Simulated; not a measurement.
## Finding the fault: CmSe2 (P4/nmm) (54 atoms)

Program: an electronic-structure code. The cell: 18 Cm and 36 Se.

input.yaml reads:

```yaml
crystal:
  lattice:
    - [12.288, 0.0, 0.0]
    - [0.0, 12.288, 0.0]
    - [0.0, 0.0, 8.369]
  atoms:
    - { symbol: Cm, position: [0.16323, 0.00025, 0.27525], spin: -7.0 }
    - { symbol: Cm, position: [0.99995, 0.17153, 0.72763], spin: -7.0 }
    - { symbol: Se, position: [0.00351, 0.9993, 0.99534] }
    - { symbol: Se, position: [0.16688, 0.16502, 0.99412] }
    - { symbol: Se, position: [0.16797, 0.00475, 0.63047] }
    - { symbol: Se, position: [0.00495, 0.16457, 0.37456] }
    - { symbol: Cm, position: [0.16614, 0.33432, 0.28198], spin: -7.0 }
    - { symbol: Cm, position: [0.99752, 0.50161, 0.72863], spin: -7.0 }
    - { symbol: Se, position: [0.0015, 0.33493, 0.99984] }
    - { symbol: Se, position: [0.16941, 0.5016, 0.99378] }
    - { symbol: Se, position: [0.1625, 0.33601, 0.63209] }
    - { symbol: Se, position: [0.99863, 0.49921, 0.36787] }
    - { symbol: Cm, position: [0.17085, 0.67119, 0.27267], spin: -7.0 }
    - { symbol: Cm, position: [0.00096, 0.83101, 0.73081], spin: -7.0 }
    - { symbol: Se, position: [0.0021, 0.6706, 0.99511] }
    - { symbol: Se, position: [0.16305, 0.82868, 0.00135] }
    - { symbol: Se, position: [0.16451, 0.66576, 0.63002] }
    - { symbol: Se, position: [0.00144, 0.84134, 0.37533] }
    [... 30 atom lines left out ...]
    - { symbol: Cm, position: [0.83737, 0.66085, 0.26724], spin: -7.0 }
    - { symbol: Cm, position: [0.66601, 0.83247, 0.72849], spin: -7.0 }
    - { symbol: Se, position: [0.66842, 0.66606, 0.9957] }
    - { symbol: Se, position: [0.83372, 0.83373, 0.00236] }
    - { symbol: Se, position: [0.83773, 0.66803, 0.63559] }
    - { symbol: Se, position: [0.66604, 0.83286, 0.37577] }
magnetization:
  spin_polarized: true
kpoints:
  mp_grid: { grid: [1, 1, 2] }
hamiltonian:
  xc: pbe
scf:
  occupation: { method: fermi_dirac, width: 0.05 }
  lower_state_search: "off"
  max_iter: 60
output:
  forces: true
```

Run with:

```bash
dft run input.yaml --threads 6 --pin off --max-ram 102400MiB --backend cuda --events-out ev --progress --plain --runs-dir out
```

What it wrote:

```text
Error: YAML parse error: error: line 68 column 3: unknown field `occupation`, expected one of max_iter, algorithm, n_extra_bands, self_checks, convergence, lower_state_search, omitted_lower_state_checks, lower_solution_reach, mixing, occupations, eigensolver, initial_density, exx
  --> <input>:68:3
   |
66 |   xc: pbe
67 | scf:
68 |   occupation: { method: fermi_dirac, width: 0.05 }
   |   ^ unknown field `occupation`, expected one of max_iter, algorithm, n_extra_bands, self_checks, convergence, lower_state_search, omitted_lower_state_checks, lower_solution_reach, mixing, occupations, eigensolver, initial_density, exx
69 |   lower_state_search: "off"
70 |   max_iter: 60
   |
```

Elapsed: 0.03 s, on 6 threads of AMD EPYC 7R13 (Zen 3), shared host; peak memory 0.027 GiB.

Q: Name the fault and the fix.

A misspelt key: scf.occupation.method = "fermi_dirac", scf.occupation.width = 0.05, scf.occupations.method removed and scf.occupations.width removed.

The fix is to spell the key as the program knows it.

The program refused it before any cycle.

[Logs are printed without paths, hosts, clocks, repeated set-up lines and the standing remarks that a program may print on its own settings, such as how far it seeks lower states.]

[Hosts, paths, dates, database ids (printed as entryN), source tags and the programs' standing remarks are cut or masked in the printed files.]
